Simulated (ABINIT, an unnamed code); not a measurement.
**A GW run on GaS (P6_3/mmc) in ABINIT, with inputs changed**

What do changed inputs do to GW on GaS (P6_3/mmc)?

Program: ABINIT 10.8.3. Level of theory: PBE and many-body steps on it, plane waves. Results are calculated unless marked as measured.

## 1. The starting structure

The structure is hexagonal, space group P6_3/mmc (No. 194). The conventional cell has a = 3.585 Å, b = 3.585 Å, c = 15.500 Å, α = 90.00°, β = 90.00°, γ = 120.00°. Nearest to Ga lie 3 S at 2.34 Å and 1 Ga at 2.48 Å. S has 3 Ga at 2.34 Å nearest. Farther neighbours and most contacts between anions are not listed.

The cell and positions come from the Crystallography Open Database and are kept as given unless a step says otherwise.

## 2. Screening, 3×3×1 mesh, 188 bands, screening to 141.5 eV

This step: ABINIT 10.8.3; RPA screening on PBE, plane waves, norm-conserving pseudopotentials.

The RPA dielectric matrix is built and inverted for each q.

run.abi reads:

```
acell 3*1.0 Angstrom
rprim 
  3.585000000019 -0.000000000004 0.000000000000
  -1.792500000006 3.104701072586 0.000000000000
  0.000000000000 0.000000000000 15.500000000000
ntypat 2
znucl 31 16
natom 8
typat 1 1 1 1 2 2 2 2
xred 
  0.333333333333 0.666666666667 0.170000000000
  0.666666666667 0.333333333333 0.670000000000
  0.333333333333 0.666666666667 0.330000000000
  0.666666666667 0.333333333333 0.830000000000
  0.333333333333 0.666666666667 0.600000000000
  0.666666666667 0.333333333333 0.100000000000
  0.333333333333 0.666666666667 0.900000000000
  0.666666666667 0.333333333333 0.400000000000
pp_dirpath "pseudos"
pseudos "Ga.upf, S.upf"
ecut 45
ngkpt 3 3 1
nshiftk 1
shiftk 0 0 0
kptopt 1
chksymbreak 0
istwfk *1
occopt 1
irdwfk 1
optdriver 3
nband 188
ecuteps 5.2
inclvkb 2
awtr 1
symchi 1
indata_prefix "in"
outdata_prefix "out"
tmpdata_prefix "tmp"
```

Command:

```sh
> OMP_NUM_THREADS=1 mpirun -n 8 abinit run.abi > log
```

Log:

```text
.Version 10.8.3 of ABINIT. v10.8.2 released Aug 2026.

 Symmetries : space group P6_3/m m c (#194); Bravais hP (primitive hexag.)
[... echo of the input left out ...]
== DATASET  1 ==================================================================
-   mpi_nproc: 8, omp_nthreads: 1 (-1 if OMP is not activated)

--- !DatasetInfo
iteration_state: {dtset: 1, }
dimensions: {natom: 8, nkpt: 3, mband: 188, nsppol: 1, nspinor: 1, nspden: 1, mpw: 16842, }
cutoff_energies: {ecut:  45.0, pawecutdg:  -1.0, }
electrons: {nelect:   1.08000000E+02, charge:   0.00000000E+00, occopt:   1.00000000E+00, tsmear:   1.00000000E-02, }

 SCREENING: Calculation of the susceptibility and dielectric matrices

 Based on a program developped by R.W. Godby, V. Olevano, G. Onida, and L. Reining.
 Incorporated in ABINIT by V. Olevano, G.-M. Rignanese, and M. Torrent.
.Using double precision arithmetic ; gwpc =  8

[... cell and pseudopotentials left out ...]
--------------------------------------------------------------------------------

 ==== K-mesh for the wavefunctions ====
 Number of points in the irreducible wedge :     3
[... list of points left out ...]
 Together with 24 symmetry operations and time-reversal symmetry
 yields     9 points in the full Brillouin Zone.

 ==== Q-mesh for the screening function ====
 Number of points in the irreducible wedge :     3
[... list of points left out ...]
 Together with 24 symmetry operations and time-reversal symmetry
 yields     9 points in the full Brillouin Zone.

 setmesh: FFT mesh size selected  =    24x   24x  120
          total number of points  =        69120

 vcoul_init : cutoff-mode = AUXILIARY_FUNCTION
 q-points for optical limit:   1
     1)      0.000010    0.000020    0.000030

- screening: taking advantage of time-reversal symmetry
- Maximum band index for partially occupied states nbvw = 54
- Remaining bands to be divided among processors   nbcw = 134
- Number of bands treated by each node ~16

 Number of electrons calculated from density =  108.0000; Expected =  108.0000
 average of density, n =  0.092766
 r_s =    1.3704
 omega_plasma =   29.3798 [eV]

 calculating chi0 at frequencies [eV] :
  1    0.000000E+00    0.000000E+00
  2    0.000000E+00    2.937980E+01

--------------------------------------------------------------------------------
  q-point number  1        q = ( 0.000000, 0.000000, 0.000000) [r.l.u.]
--------------------------------------------------------------------------------
[... chi0 elements left out ...]
 For q-point:  0.000010 0.000020 0.000030
  dielectric constant =   9.6096
  dielectric constant without local fields =  11.0389

  Average fulfillment of the sum rule on Im[epsilon] for q-point    1 :     35.18  [%]
[... wings left out ...]
  q-point number  2        q = ( 0.333333, 0.000000, 0.000000) [r.l.u.]
--------------------------------------------------------------------------------
[... chi0 elements left out ...]
  Average fulfillment of the sum rule on Im[epsilon] for q-point    2 :     33.05  [%]

 [... 1 further q-points ...]
```

Run time: 94 s. Hardware: 8 MPI ranks of Intel Xeon 6975P-C (Granite Rapids), shared host; peak memory 4.3 GiB.

This step gave:

- ε∞ with local fields, on this mesh, along the program's q direction: 9.610
- the same without local fields: 11.04
- plasma frequency: 29.38 eV
- plane waves in the screening matrix: 691

Local fields lower ε∞ by 13 %. On a Γ-centred mesh this coarse the value itself is usually too large, while a short band sum pulls it down.

## 3. Base

The self-energy is evaluated for the states that the input lists, and the levels follow from it, in one-shot runs by the linearised quasiparticle equation.

This step: G0W0 on PBE, plane waves, norm-conserving pseudopotentials.

Changes to run.abi since step 2:

```diff
@@ -29,8 +29,15 @@
 irdwfk 1
-optdriver 3
+optdriver 4
 nband 188
+gwcalctyp 0
+ecutsigx 45
+symsigma 1
+nkptgw 1
+kptgw 
+  0.0000000000 0.0000000000 0.0000000000
+bdgw 
+  52 56
 ecuteps 5.2
-inclvkb 2
-awtr 1
-symchi 1
+irdscr 1
+ppmodel 1
 indata_prefix "in"
```

Log:

```text
.Version 10.8.3 of ABINIT. v10.8.2 released Aug 2026.

 Symmetries : space group P6_3/m m c (#194); Bravais hP (primitive hexag.)
[... echo of the input left out ...]
== DATASET  1 ==================================================================
-   mpi_nproc: 8, omp_nthreads: 1 (-1 if OMP is not activated)

--- !DatasetInfo
iteration_state: {dtset: 1, }
dimensions: {natom: 8, nkpt: 3, mband: 188, nsppol: 1, nspinor: 1, nspden: 1, mpw: 16842, }
cutoff_energies: {ecut:  45.0, pawecutdg:  -1.0, }
electrons: {nelect:   1.08000000E+02, charge:   0.00000000E+00, occopt:   1.00000000E+00, tsmear:   1.00000000E-02, }

 SIGMA: Calculation of the GW corrections

 Based on a program developped by R.W. Godby, V. Olevano, G. Onida, and L. Reining.
 Incorporated in ABINIT by V. Olevano, G.-M. Rignanese, and M. Torrent.
.Using double precision arithmetic ; gwpc =  8

[... cell and pseudopotentials left out ...]
--------------------------------------------------------------------------------

 ==== K-mesh for the wavefunctions ====
 Number of points in the irreducible wedge :     3
[... list of points left out ...]
 Together with 24 symmetry operations and time-reversal symmetry
 yields     9 points in the full Brillouin Zone.

 ==== Q-mesh for screening function ====
 Number of points in the irreducible wedge :     3
[... list of points left out ...]
 Together with 24 symmetry operations and time-reversal symmetry
 yields     9 points in the full Brillouin Zone.

 vcoul_init : cutoff-mode = AUXILIARY_FUNCTION
 q-points for optical limit:   1
     1)      0.000010    0.000020    0.000030
 setmesh: FFT mesh size selected  =    36x   36x  180
          total number of points  =       233280

 Number of electrons calculated from density =  108.0000; Expected =  108.0000
 average of density, n =  0.092766
 r_s =    1.3704
 omega_plasma =   29.3798 [eV]

 === KS Band Gaps ===
  >>>> For spin  1
   Minimum direct gap =   1.6435 [eV], located at k-point      :   0.0000  0.0000  0.0000
   Fundamental gap    =   1.6435 [eV], Top of valence bands at :   0.0000  0.0000  0.0000
                                       Bottom of conduction at :   0.0000  0.0000  0.0000
 SIGMA fundamental parameters:
 PLASMON POLE MODEL  1
 number of plane-waves for SigmaX                16751
 number of plane-waves for SigmaC and W            691
 number of plane-waves for wavefunctions         16751
 number of bands                                   188
 number of independent spin polarizations            1
 number of spinorial components                      1
 number of k-points in IBZ                           3
 number of q-points in IBZ                           3
 number of symmetry operations                      24
 number of k-points in BZ                            9
 number of q-points in BZ                            9
 number of frequencies for dSigma/dE                 9
 frequency step for dSigma/dE [eV]                0.25
 number of omega for Sigma on real axis              0
 max omega for Sigma on real axis  [eV]           0.00
 zcut for avoiding poles [eV]                     0.10

 EPSILON^-1 parameters (SCR file):
 dimension of the eps^-1 matrix on file            691
 dimension of the eps^-1 matrix used               691
 number of plane-waves for wavefunctions         16751
 number of bands                                   188
 number of q-points in IBZ                           3
 number of frequencies                               2
 number of real frequencies                          1
 number of imag frequencies                          1

 matrix elements of self-energy operator (all in [eV])

 Perturbative Calculation

--- !SelfEnergy_ee
iteration_state: {dtset: 1, }
kpoint     : [   0.000,    0.000,    0.000, ]
spin       : 1
KS_gap     :    1.644
QP_gap     :    2.766
Delta_QP_KS:    1.123
data: !SigmaeeData |
     Band     E0 <VxcDFT>   SigX SigC(E0)      Z dSigC/dE  Sig(E)    E-E0       E
       52   3.102 -14.314 -17.624   2.651   0.775  -0.290 -14.825  -0.511   2.592
       53   3.102 -14.314 -17.624   2.651   0.775  -0.290 -14.825  -0.511   2.592
       54   4.527 -13.446 -15.736   1.734   0.783  -0.278 -13.882  -0.436   4.091
       55   6.170 -12.608  -8.033  -3.712   0.797  -0.255 -11.920   0.687   6.857
       56   6.872 -12.992  -8.247  -3.785   0.792  -0.263 -12.232   0.760   7.632

== END DATASET(S) ==============================================================
================================================================================

 -outvars: echo values of variables after computation  --------
           etotal      0.0000000000E+00
            nband         188
             nkpt           3
          spgroup         194
 [... the other variables as echoed above ...]

 Calculation completed.
```

It took 14 s on 8 MPI ranks; peak memory 2.9 GiB.

This step gave:

| Property | Result |
| --- | --- |
| G0W0 gap on the points computed | 2.766 eV |
| starting gap on the mesh | 1.644 eV |
| k of the valence top | 0, 0, 0 |
| k of the conduction bottom | 0, 0, 0 |
| Z at the valence top | 0.783 |
| Z at the conduction bottom | 0.797 |
| least direct G0W0 gap on the computed points | 2.766 eV |

The gap on the mesh goes from 1.64 eV to 2.77 eV, a correction of +1.12 eV.

## 4. No symmetry in the self-energy

Changes to run.abi since step 3:

```diff
@@ -33,3 +33,3 @@
 ecutsigx 45
-symsigma 1
+symsigma 0
 nkptgw 1
```

Log:

```text
.Version 10.8.3 of ABINIT. v10.8.2 released Aug 2026.

 Symmetries : space group P6_3/m m c (#194); Bravais hP (primitive hexag.)
[... echo of the input left out ...]
== DATASET  1 ==================================================================
-   mpi_nproc: 8, omp_nthreads: 1 (-1 if OMP is not activated)

--- !DatasetInfo
iteration_state: {dtset: 1, }
dimensions: {natom: 8, nkpt: 3, mband: 188, nsppol: 1, nspinor: 1, nspden: 1, mpw: 16842, }
cutoff_energies: {ecut:  45.0, pawecutdg:  -1.0, }
electrons: {nelect:   1.08000000E+02, charge:   0.00000000E+00, occopt:   1.00000000E+00, tsmear:   1.00000000E-02, }

 SIGMA: Calculation of the GW corrections

 Based on a program developped by R.W. Godby, V. Olevano, G. Onida, and L. Reining.
 Incorporated in ABINIT by V. Olevano, G.-M. Rignanese, and M. Torrent.
.Using double precision arithmetic ; gwpc =  8

[... cell and pseudopotentials left out ...]
--------------------------------------------------------------------------------

 ==== K-mesh for the wavefunctions ====
 Number of points in the irreducible wedge :     3
[... list of points left out ...]
 Together with 24 symmetry operations and time-reversal symmetry
 yields     9 points in the full Brillouin Zone.

 ==== Q-mesh for screening function ====
 Number of points in the irreducible wedge :     3
[... list of points left out ...]
 Together with 24 symmetry operations and time-reversal symmetry
 yields     9 points in the full Brillouin Zone.

 vcoul_init : cutoff-mode = AUXILIARY_FUNCTION
 q-points for optical limit:   1
     1)      0.000010    0.000020    0.000030
 setmesh: FFT mesh size selected  =    36x   36x  180
          total number of points  =       233280

 Number of electrons calculated from density =  108.0000; Expected =  108.0000
[...]
number of q-points in IBZ                           3
 number of symmetry operations                      24
 number of k-points in BZ                            9
 number of q-points in BZ                            9
 number of frequencies for dSigma/dE                 9
 frequency step for dSigma/dE [eV]                0.25
 number of omega for Sigma on real axis              0
 max omega for Sigma on real axis  [eV]           0.00
 zcut for avoiding poles [eV]                     0.10

 EPSILON^-1 parameters (SCR file):
 dimension of the eps^-1 matrix on file            691
 dimension of the eps^-1 matrix used               691
 number of plane-waves for wavefunctions         16751
 number of bands                                   188
 number of q-points in IBZ                           3
 number of frequencies                               2
 number of real frequencies                          1
 number of imag frequencies                          1

 matrix elements of self-energy operator (all in [eV])

 Perturbative Calculation

--- !SelfEnergy_ee
iteration_state: {dtset: 1, }
kpoint     : [   0.000,    0.000,    0.000, ]
spin       : 1
KS_gap     :    1.644
QP_gap     :    2.766
Delta_QP_KS:    1.123
data: !SigmaeeData |
     Band     E0 <VxcDFT>   SigX SigC(E0)      Z dSigC/dE  Sig(E)    E-E0       E
       52   3.102 -14.314 -17.624   2.652   0.775  -0.290 -14.825  -0.510   2.592
       53   3.102 -14.314 -17.624   2.651   0.775  -0.290 -14.825  -0.511   2.591
       54   4.527 -13.446 -15.736   1.734   0.783  -0.278 -13.882  -0.436   4.091
       55   6.170 -12.608  -8.033  -3.712   0.797  -0.255 -11.920   0.687   6.857
       56   6.872 -12.992  -8.247  -3.785   0.792  -0.263 -12.232   0.760   7.632

== END DATASET(S) ==============================================================
================================================================================

 -outvars: echo values of variables after computation  --------
           etotal      0.0000000000E+00
            nband         188
             nkpt           3
          spgroup         194
 [... the other variables as echoed above ...]

 Calculation completed.
```

Elapsed: 31 s, on 8 MPI ranks; peak memory 3 GiB; 4.1 min of CPU time.

Numbers from this step:

```yaml
g0w0_gap_on_the_points_computed: 2.766 eV
starting_gap_on_the_mesh: 1.644 eV
k_of_the_valence_top: 0, 0, 0
k_of_the_conduction_bottom: 0, 0, 0
z_at_the_valence_top: 0.783
z_at_the_conduction_bottom: 0.797
least_direct_g0w0_gap_on_the_computed_points: 2.766 eV
```

Against G0W0 in ABINIT (3×3×1 mesh, 188 bands, screening to 141.5 eV, Godby-Needs plasmon pole), the gap moves by +0.000 eV.

## 5. Another k mesh than the file's

Changes to run.abi since step 4:

```diff
@@ -21,3 +21,3 @@
 ecut 45
-ngkpt 3 3 1
+ngkpt 4 4 2
 nshiftk 1
@@ -33,3 +33,3 @@
 ecutsigx 45
-symsigma 0
+symsigma 1
 nkptgw 1
```

Log:

```text
.Version 10.8.3 of ABINIT. v10.8.2 released Aug 2026.

 Symmetries : space group P6_3/m m c (#194); Bravais hP (primitive hexag.)
================================================================================
 Values of the parameters that define the memory need of the present run
     intxc =       0    ionmov =       0      iscf =       7    lmnmax =       6
     lnmax =       6     mgfft =     180  mpssoang =       3    mqgrid =    8846
     natom =       8  nloc_mem =       1    nspden =       1   nspinor =       1
    nsppol =       1      nsym =      24    n1xccc =    2501    ntypat =       2
    occopt =       1   xclevel =       2
-    mband =         188        mffmem =           1         mkmem =           1
       mpw =       16832          nfft =      364500          nkpt =           8
================================================================================
  Rough estimation (10% accuracy) of disk space for files :
================================================================================

--------------------------------------------------------------------------------
------------- Echo of variables that govern the present computation ------------
--------------------------------------------------------------------------------
 -outvars: echo values of preprocessed input variables --------
            acell      1.8897261259E+00  1.8897261259E+00  1.8897261259E+00 Bohr

             bdgw          52      56
      chksymbreak           0
             ecut      4.50000000E+01 Hartree
          ecuteps      5.20000000E+00 Hartree
         ecutsigx      4.50000000E+01 Hartree
          ecutwfn      4.50000000E+01 Hartree
-          fftalg         312
           irdscr           1
           irdwfk           1

              ixc     -101130
[...]
.Using double precision arithmetic ; gwpc =  8

 Real(R)+Recip(G) space primitive vectors, cartesian coordinates (Bohr,Bohr^-1):
 R(1)=  6.7746682  0.0000000  0.0000000  G(1)=  0.1476087  0.0852219  0.0000000
 R(2)= -3.3873341  5.8670347  0.0000000  G(2)=  0.0000000  0.1704439  0.0000000
 R(3)=  0.0000000  0.0000000 29.2907550  G(3)=  0.0000000  0.0000000  0.0341405
 Unit cell volume ucvol=  1.1642259E+03 bohr^3
 Angles (23,13,12)=  9.00000000E+01  9.00000000E+01  1.20000000E+02 degrees

--- Pseudopotential description ------------------------------------------------
- Ga Generated using ONCVPSP code by D. R. Hamann
- 31.00000  21.00000  171031                  znucl, zion, pspdat
12 -101130 2 -1 1902                          pspcod,pspxc,lmax,lloc,mmax
     nproj     2     2     2
  pspatm : epsatm=   21.85474337
         --- l  ekb(1:nproj) -->
[...]
pspatm: atomic psp has been read  and splines computed

- S Generated using ONCVPSP code by D. R. Hamann
- 16.00000   6.00000  220131                  znucl, zion, pspdat
12 -101130 2 -1 1148                          pspcod,pspxc,lmax,lloc,mmax
     nproj     2     2     2
  pspatm : epsatm=    9.04179067
         --- l  ekb(1:nproj) -->
[...]
1    3.022426    0.737017
             2   -5.033160   -1.531047
 pspatm: atomic psp has been read  and splines computed

   1.33473027E+04                                ecore*ucvol(ha*bohr**3)
--------------------------------------------------------------------------------

--- !ERROR
message: |
    Cannot continue, basic dimensions/parameters reported in the header do not agree with input file.
    Check consistency between the content of the WFK external file and the input file.

--- !ERROR
message: |
    Cannot continue, basic dimensions/parameters reported in the header do not agree with input file.
    Check consistency between the content of the WFK external file and the input file.

--- from the log ---
Cannot continue, basic dimensions/parameters reported in the header do not agree with input file.
    Check consistency between the content of the WFK external file and the input file.
```

The job ended after 4 s (8 MPI ranks; peak memory 0.42 GiB).

The run stopped with an error after 4 s.

The program's words: Cannot continue, basic dimensions/parameters reported in the header do not agree with input file. Check consistency between the content of the WFK external file and the input file.

The fault put into this input: another k mesh than the file's.

## 6. The runs together

Times are wall times on 8 MPI ranks of Intel Xeon 6975P-C (Granite Rapids), shared host, good to a factor of about two. A run's time includes the screening step that it read.

| run | mesh | bands | screening cutoff (eV) | DFT gap (eV) | gap on the mesh (eV) | direct (eV) | ε∞ used | time |
| --- | --- | --- | --- | --- | --- | --- | --- | --- |
| base | 3×3×1 | 188 | 141.5 | 1.644 | 2.766 | 2.766 | 9.61 | 1.8 min |
| no symmetry in the self-energy | 3×3×1 | 188 | 141.5 | 1.644 | 2.766 | 2.766 | 9.61 | 2.1 min |

## 7. Summary of results

| Property | Result |
| --- | --- |
| base | 2.766 eV |
| no symmetry in the self-energy | 2.766 eV |
| known limits | not at the basis limit; no spin-orbit coupling; coarse k mesh |

**Reading.** No symmetry in the self-energy: no change against base (keys changed: symsigma). Bands and cutoff are finite, so the gap is not at the basis limit. The miss can reach some tenths of an eV and take either sign; the mesh is an error of its own. In the G0W0 runs levels were corrected at 1 k point alone, so a gap called «on the mesh» is the least over those, and an edge elsewhere would be missed. A denser mesh or path gives a starting gap of 1.58 eV: the GW mesh misses a band edge, so its gaps are not the fundamental one. The 3×3×1 mesh is coarse for this cell, which bears on the long-range parts of exchange and screening. The many-body steps are scalar-relativistic: spin-orbit coupling is not in them.

[Paths, hosts, dates, memory and timing lines, banners, echoed tables and standing remarks are left out of the program output.]

[Logs are printed without paths, hosts, clocks, repeated set-up lines and the standing remarks that a program may print on its own settings, such as how far it seeks lower states.]

[Runs of the session that timed out or met a known fault of the program may be left out.]

[Hosts, paths, dates, database ids (printed as entryN), source tags and the programs' standing remarks are cut or masked in the printed files.]

[G0W0 gaps are taken among the corrected bands and points alone; a level outside them can change the order at an edge.]

[Where the unnamed code stands beside ABINIT at settings called matched, ABINIT's density can come from a denser mesh and the files from another edition; pairs whose starting gaps differed by over 0.03 eV were left out, so agreement reads better than it is.]
